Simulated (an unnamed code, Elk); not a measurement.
# Optical response of a layer of Te2Mo (model structure), part 2 of 2

Aim: how much light one layer of Te2Mo (model structure) absorbs, and at which energies. The cell was made here by substitution or stacking, whether or not such a phase is known. The cell is first relaxed with the unnamed code.

Elk 11.2.3 (patched build); DFT, PBE, all-electron APW+lo, Dirac cores, scalar-relativistic bands, independent-particle optical response without local fields.

So far: The structure; Relaxation.

## (3) Ground state

The self-consistent density comes first; it also tells whether there is a gap, which decides the occupations and the need for a Drude term.

This step: DFT, PBE, all-electron APW+lo, Dirac cores, scalar-relativistic bands, ground state (Elk 11.2.3 (patched build)).

The cell differs from the one that the last finished run ended in (c 30.959 → 19.308 Å).

File elk.in:

```
tasks
  0
  120

xctype
  20

nempty
  30

lorbcnd
  .true.

rgkmax
  7.0

swidth
  0.0018375

maxscl
  100

epsengy
  1e-05

sppath
  './'

avec
  6.717688604839 -0.000000005373 0.000000000000
  -3.358844297766 5.817688989191 0.000000000000
  0.000000000000 0.000000000000 36.486134818718

atoms
  2
  'Te.in'
  2
  0.333333333333 0.666666666667 0.593638916900   0.000 0.000 0.000
  0.333333333333 0.666666666667 0.406361083100   0.000 0.000 0.000
  'Mo.in'
  1
  0.000000000000 0.000000000000 0.500000000000   0.000 0.000 0.000

ngridk
  18 18 1
```

On the command line:

```sh
> OMP_NUM_THREADS=4 elk
```

Numbers of over 12 decimals in the logs are rounded to 6 here.

The log of the run:

```text
┌─────────────────────────┐
│ Elk code version 11.2.3 │
└─────────────────────────┘

All units are atomic (Hartree, Bohr, etc.)

┌─────────────────────────────────────────────────┐
│ Ground-state run starting from atomic densities │
└─────────────────────────────────────────────────┘

Lattice vectors :
   6.717688605     -0.5373000000E-08   0.000000000
  -3.358844298       5.817688989       0.000000000
   0.000000000       0.000000000       36.48613482

Reciprocal lattice vectors :
  0.9353195243      0.5400069781      -0.000000000
  0.8638261367E-09   1.080013958      -0.000000000
  -0.000000000      -0.000000000      0.1722074793

Unit cell volume      :    1425.930069
Brillouin zone volume :   0.1739567871

Muffin-tin inner radius fraction :   0.1000000000E-01

Nuclei treated as point charges

Species : 1 (Te)
 parameters loaded from : Te.in
 name : tellurium
 nuclear charge    :   -52.00000000
 electronic charge :    52.00000000
 atomic mass :    232600.5708
 muffin-tin radius :    2.559331166
 number of radial points in muffin-tin :   1193
 inner part over the whole radius :   0.9903330513E-02
 number on inner part of muffin-tin    :    850
 approximate nuclear radius :   0.8944870508E-04
 number of mesh points to nuclear radius :    430
 atomic positions (lattice), magnetic fields (Cartesian) :
  1 :   0.33333333  0.66666667  0.09363892    0.00000000  0.00000000  0.00000000
  2 :   0.33333333  0.66666667  0.90636108    0.00000000  0.00000000  0.00000000

Species : 2 (Mo)
 parameters loaded from : Mo.in
 name : molybdenum
 nuclear charge    :   -42.00000000
 electronic charge :    42.00000000
 atomic mass :    174887.9214
 muffin-tin radius :    2.559331166
 number of radial points in muffin-tin :   1193
 inner part over the whole radius :   0.9943010878E-02
 number on inner part of muffin-tin    :    848
 approximate nuclear radius :   0.8334154960E-04
 number of mesh points to nuclear radius :    420
 atomic positions (lattice), magnetic fields (Cartesian) :
  1 :   0.00000000  0.00000000  0.00000000    0.00000000  0.00000000  0.00000000

Total number of atoms per unit cell :    3
Total muffin-tin volume :    210.6635119
 ratio of muffin-tin to unit cell volume :   0.1477376181

Spin treatment :
 spin-unpolarised

Number of Bravais lattice symmetries :   24
Number of crystal symmetries         :   12
Crystal has no inversion symmetry
Complex Hermitian eigensolver will be used

k-point grid :     18    18     1
k-point offset :    0.000000000       0.000000000       0.000000000
k-point set is reduced with full crystal symmetry group
Total number of k-points :       64

Muffin-tin radius times maximum |G+k| :    7.000000000
 using average radius
Maximum |G+k| for APW functions       :    2.735089578
Maximum (1/2)|G+k|²                   :    3.740357501
Maximum |G| for potential and density :    12.00000000
Constant for pseudocharge density :    8
 order of it for each species :   15  15
 order of it for pair densities of each species (exact exchange by exxq0 0: 15) :   10  10
Radial integration step length :    1

G-vector grid sizes :     27    27   140
Number of G-vectors :    41569

Maximum angular momentum used for
 APW functions            :    8
 outer part of muffin-tin :    6
 inner part of muffin-tin :    2

Total nuclear charge    :   -146.0000000
Total core charge       :    100.0000000
Total valence charge    :    46.00000000
Total excess charge     :    0.000000000
Total electronic charge :    146.0000000

Effective Wigner radius, rₛ :    1.326026655

Number of empty states         :     90
Total number of valence states :    114
Total number of core states    :    100

Conduction state local-orbitals added automatically
Third-order local-orbitals added for an l without core states : F
Total number of local-orbitals :    195

Exchange-correlation functional :     20     0     0
 Perdew-Burke-Ernzerhof, Phys. Rev. Lett. 77, 3865 (1996)
 gradient requirement :    1
 generalised gradient approximation (GGA)

Smearing type :    3
 Fermi-Dirac
Smearing width :   0.1837500000E-02
Effective electronic temperature (K) :    580.2366081

Mixing type :    3
 Broyden mixing, J. Phys. A: Math. Gen. 17, L317 (1984)

Kohn-Sham potential initialised from atomic data

┌──────────────────────────────┐
│ Self-consistent loop started │
└──────────────────────────────┘

┌─────────────────┐
│ Loop number : 1 │
└─────────────────┘

Energies :
 Fermi                       :    -0.60699017840853E-01
 sum of occupied eigenvalues :     -10711.018550560
 electron kinetic            :      18570.893196587
 core electron kinetic       :      18143.091741647
 Coulomb                     :     -35738.822410870
 Coulomb potential           :     -28659.686230028
 nuclear-nuclear             :      3537.7826385358
 electron-nuclear            :     -49907.074264308
 Hartree                     :      10630.469214902
 Madelung                    :     -21408.979295856
 xc potential                :     -622.22551711831
 exchange                    :     -468.18075363145
 correlation                 :     -7.844253
 electron entropic           :    -0.27601959236674E-07
 total energy                :     -17643.954221308

Density of states at Fermi energy :   0.6413889144E-03
 (states/Hartree/unit cell)

Estimated indirect band gap :   0.3878091753E-01
 from k-point 64 to k-point 64
Estimated direct band gap   :   0.3878091753E-01
 at k-point 64

Charges :
 core                        :    100.0000000
 valence                     :    46.00000000
 interstitial                :    6.088465098
 muffin-tins (core leakage)
  species : 1 (Te)
   atom 1                    :    49.98907108     (  0.5162267808E-03)
   atom 2                    :    49.98907108     (  0.5162267808E-03)
  species : 2 (Mo)
   atom 1                    :    39.93339273     (  0.1203741320E-06)
 total in muffin-tins        :    139.9115349
 total calculated charge     :    145.9972686
 total charge                :    146.0000000
 error                       :   0.2731439100E-02

┌─────────────────┐
│ Loop number : 2 │
└─────────────────┘

Energies :
 Fermi                       :    -0.60725128520937E-01
 sum of occupied eigenvalues :     -10711.003924560
 electron kinetic            :      18570.756798472
 core electron kinetic       :      18142.939878526
 Coulomb                     :     -35738.913489958
 Coulomb potential           :     -28659.325807936
 nuclear-nuclear             :      3537.7826385358
 electron-nuclear            :     -49907.620687545
 Hartree                     :      10630.924559051
 Madelung                    :     -21409.250585990
 xc potential                :     -622.43491509581
 exchange                    :     -468.18907103189
 correlation                 :     -7.844318
 electron entropic           :    -0.28557665567592E-07
 total energy                :     -17644.190080098

Density of states at Fermi energy :   0.6657454474E-03
 (states/Hartree/unit cell)

Estimated indirect band gap :   0.3865564438E-01
 from k-point 64 to k-point 64
Estimated direct band gap   :   0.3865564438E-01
 at k-point 64

Charges :
 core                        :    100.0000000
 valence                     :    46.00000000
 interstitial                :    6.081194823
 muffin-tins (core leakage)
  species : 1 (Te)
   atom 1                    :    49.98370207     (  0.5161652749E-03)
   atom 2                    :    49.98370207     (  0.5161652749E-03)
  species : 2 (Mo)
   atom 1                    :    39.95140104     (  0.1194429089E-06)
 total in muffin-tins        :    139.9188052
 total calculated charge     :    145.9972673
 total charge                :    146.0000000
 error                       :   0.2732658704E-02

RMS change in Kohn-Sham potential (target) :   0.1534184858     (  0.1000000000E-05)
Absolute change in total energy (target)   :   0.2358587895     (  0.1000000000E-04)

[... 13 loops left out ...]

┌──────────────────┐
│ Loop number : 16 │
└──────────────────┘

Energies :
 Fermi                       :     0.63580612598472E-03
 sum of occupied eigenvalues :     -10702.833726005
 electron kinetic            :      18574.188853904
 core electron kinetic       :      18142.125865560
 Coulomb                     :     -35741.307341002
 Coulomb potential           :     -28655.510560081
 nuclear-nuclear             :      3537.7826385358
 electron-nuclear            :     -49916.288609704
 Hartree                     :      10637.198630166
 Madelung                    :     -21413.552060962
 xc potential                :     -621.51201982766
 exchange                    :     -468.45509051855
 correlation                 :     -7.842026
 electron entropic           :    -0.37303395268258E-07
 total energy                :     -17643.415603694

Density of states at Fermi energy :   0.8320037765E-03
 (states/Hartree/unit cell)

Estimated indirect band gap :   0.3961111224E-01
 from k-point 64 to k-point 64
Estimated direct band gap   :   0.3961111224E-01
 at k-point 64

Charges :
 core                        :    100.0000000
 valence                     :    46.00000000
 interstitial                :    5.827398455
 muffin-tins (core leakage)
  species : 1 (Te)
   atom 1                    :    49.91585784     (  0.5056609346E-03)
   atom 2                    :    49.91585784     (  0.5056609346E-03)
  species : 2 (Mo)
   atom 1                    :    40.34088587     (  0.9374397791E-07)
 total in muffin-tins        :    140.1726015
 total calculated charge     :    145.9972743
 total charge                :    146.0000000
 error                       :   0.2725672927E-02

RMS change in Kohn-Sham potential (target) :   0.7013486419E-07 (  0.1000000000E-05)
Absolute change in total energy (target)   :   0.8684823115E-05 (  0.1000000000E-04)

Convergence targets achieved

┌──────────────────┐
│ Loop number : 17 │
└──────────────────┘

Energies :
 Fermi                       :     0.63576304974073E-03
 sum of occupied eigenvalues :     -10702.833727227
 electron kinetic            :      18574.188851003
 core electron kinetic       :      18142.125863057
 Coulomb                     :     -35741.307338645
 Coulomb potential           :     -28655.510558522
 nuclear-nuclear             :      3537.7826385358
 electron-nuclear            :     -49916.288606269
 Hartree                     :      10637.198629087
 Madelung                    :     -21413.552059384
 xc potential                :     -621.51201970848
 exchange                    :     -468.45509046482
 correlation                 :     -7.842026
 electron entropic           :    -0.37303416975403E-07
 total energy                :     -17643.415604179

Density of states at Fermi energy :   0.8320043091E-03
 (states/Hartree/unit cell)

Estimated indirect band gap :   0.3961110970E-01
 from k-point 64 to k-point 64
Estimated direct band gap   :   0.3961110970E-01
 at k-point 64

Charges :
 core                        :    100.0000000
 valence                     :    46.00000000
 interstitial                :    5.827398109
 muffin-tins (core leakage)
  species : 1 (Te)
   atom 1                    :    49.91585800     (  0.5056609330E-03)
   atom 2                    :    49.91585800     (  0.5056609330E-03)
  species : 2 (Mo)
   atom 1                    :    40.34088589     (  0.9374211984E-07)
 total in muffin-tins        :    140.1726019
 total calculated charge     :    145.9972743
 total charge                :    146.0000000
 error                       :   0.2725673591E-02

┌──────────────────────────────┐
│ Self-consistent loop stopped │
└──────────────────────────────┘

Warning : core states of species 1 leak from the muffin-tin :   0.5056609330E-03

Wrote STATE.OUT
```

Numbers from this step:

```
total energy           : -17643 Ha
Fermi energy           : 0.01730 eV
DOS at the Fermi level : 3.06e-5 states/eV/cell
gap on the k-mesh      : 1.078 eV
direct gap on the mesh : 1.078 eV
```

There is a gap, 1.08 eV on this mesh (points off the mesh can give less), so no carriers' term is needed.

## (4) Independent particles

The spectrum is a sum over vertical transitions between filled and empty bands at the fixed density, so many empty bands are needed.

This step: DFT, PBE, all-electron APW+lo, Dirac cores, scalar-relativistic bands, independent-particle optical response without local fields (Elk 11.2.3 (patched build)).

Changes to elk.in since step 3:

```diff
@@ -1,4 +1,7 @@
 tasks
-  0
-  120
+  121
+
+optcomp
+  1 1
+  3 3
 
@@ -17,9 +20,7 @@
 swidth
-  0.0018375
+  0.0073499
 
-maxscl
-  100
-
-epsengy
-  1e-05
+wplot
+  400 100 0
+  0.0 0.55124
```

On the command line:

```sh
> OMP_NUM_THREADS=4 elk
```

The log of the run:

```text
┌─────────────────────────────────┐
│ Elk code version 11.2.3 started │
└─────────────────────────────────┘

Info(readinput): the functional depends on the density's gradient
 muffin-tin radial points multiplied by    2.00000
 (not where nrmtscf is given)

┌────────────────────┐
│ Current task : 121 │
└────────────────────┘
Info(checkmt): changed muffin-tin radius of species 1 (Te) from   2.6000 to   2.5593
Info(checkmt): changed muffin-tin radius of species 2 (Mo) from   2.6000 to   2.5593

Info(findsymcrys): atomic basis shift (lattice) :
   0.000000000       0.000000000      0.5000000000
See GEOMETRY.OUT for new atomic positions

Info(dielectric):
 dielectric tensor written to EPSILON_ij.OUT
 optical conductivity written to SIGMA_ij.OUT
 for components
  i = 1, j = 1
  i = 3, j = 3

┌──────────────────┐
│ Elk code stopped │
└──────────────────┘
```

Numbers from this step:

- static polarisability along x: 10.88 Å

The absorbance of the free sheet, E ∥ x has structure finer than the step of the table below, so its rows give means over 0.5 eV, whole bins alone (the curve runs from 0 to 15.0 eV). Peaks (eV: height): 3.15: 18.9, 4.88: 18.6, 8.55: 17.2.

Sum at mesh points, not converged in k; values under the direct gap are tails of Lorentzian lines. Absorbance of the free sheet, E ∥ x against photon energy; means over each step:

```tsv
photon energy (eV)	absorbance of the free sheet, E ∥ x (%)
0.5	0.205
1.0	1.85
1.5	6.95
2.0	10.7
2.5	13.2
3.0	18.3
3.5	18.2
4.0	16.1
4.5	17.1
5.0	16.8
5.5	9.90
6.0	7.77
6.5	7.48
7.0	7.54
7.5	9.53
8.0	13.5
8.5	16.7
9.0	14.3
9.5	12.5
10.0	10.3
10.5	8.57
11.0	8.75
11.5	7.09
12.0	7.52
12.5	7.18
13.0	6.20
13.5	5.58
14.0	5.01
14.5	4.63
```

The Im polarisability per area, E ∥ x has structure finer than the step of the table below, so its rows give means over 0.5 eV, whole bins alone (the curve runs from 0 to 15.0 eV). Peaks (eV: height): 1.76: 11.2, 2.92: 12.3, 8.51: 3.88.

Sum at mesh points, not converged in k; values under the direct gap are tails of Lorentzian lines. The Im polarisability per area, E ∥ x by photon energy; means over each step:

```tsv
photon energy (eV)	Im polarisability per area, E ∥ x (Å)
0.5	0.577
1.0	2.80
1.5	7.74
2.0	9.50
2.5	9.62
3.0	11.9
3.5	10.1
4.0	7.62
4.5	7.29
5.0	6.47
5.5	3.18
6.0	2.22
6.5	1.96
7.0	1.83
7.5	2.21
8.0	3.09
8.5	3.74
9.0	2.94
9.5	2.39
10.0	1.82
10.5	1.41
11.0	1.38
11.5	1.05
12.0	1.07
12.5	0.977
13.0	0.802
13.5	0.690
14.0	0.594
14.5	0.527
```

## (5) What came out

```json
{
  "static polarisability along x": "10.9 Å"
}
```

**Reading.** At this level (PBE, independent particles) the Te2Mo sheet has a static in-plane polarisability of 10.88 Å and absorbs 10.8 % of green light at normal incidence. On the mesh the gap is 1.08 eV and the least direct gap 1.08 eV. Excitons and phonon-assisted transitions are missing, and so are local fields; PBE gaps are as a rule too small, which pulls the onset down and the polarisability up. Spin-orbit coupling is left out although heavy atoms are present. In the base run the cell is 19.3 Å high, and the in-plane polarisability is (ε − 1) times that height over 4π; a run in another cell uses its own height. The sum runs over mesh points 0.11 Å⁻¹ apart with no interpolation, so peaks are partly noise of the mesh; over so small a direct gap single mesh points weigh heavily, so ε∞, n and their changes from run to run can be far off. Besides steps told in other documents, this task had 3 steps that ran out of time; those not told in a step above aren't shown.

[Machine, clock and banner lines and Python warnings are left out of the logs.]

[Logs are printed without paths, hosts, clocks, repeated set-up lines and the standing remarks that a program may print on its own settings, such as how far it seeks lower states.]

[Hosts, paths, dates, database ids (printed as entryN), source tags and the programs' standing remarks are cut or masked in the printed files.]
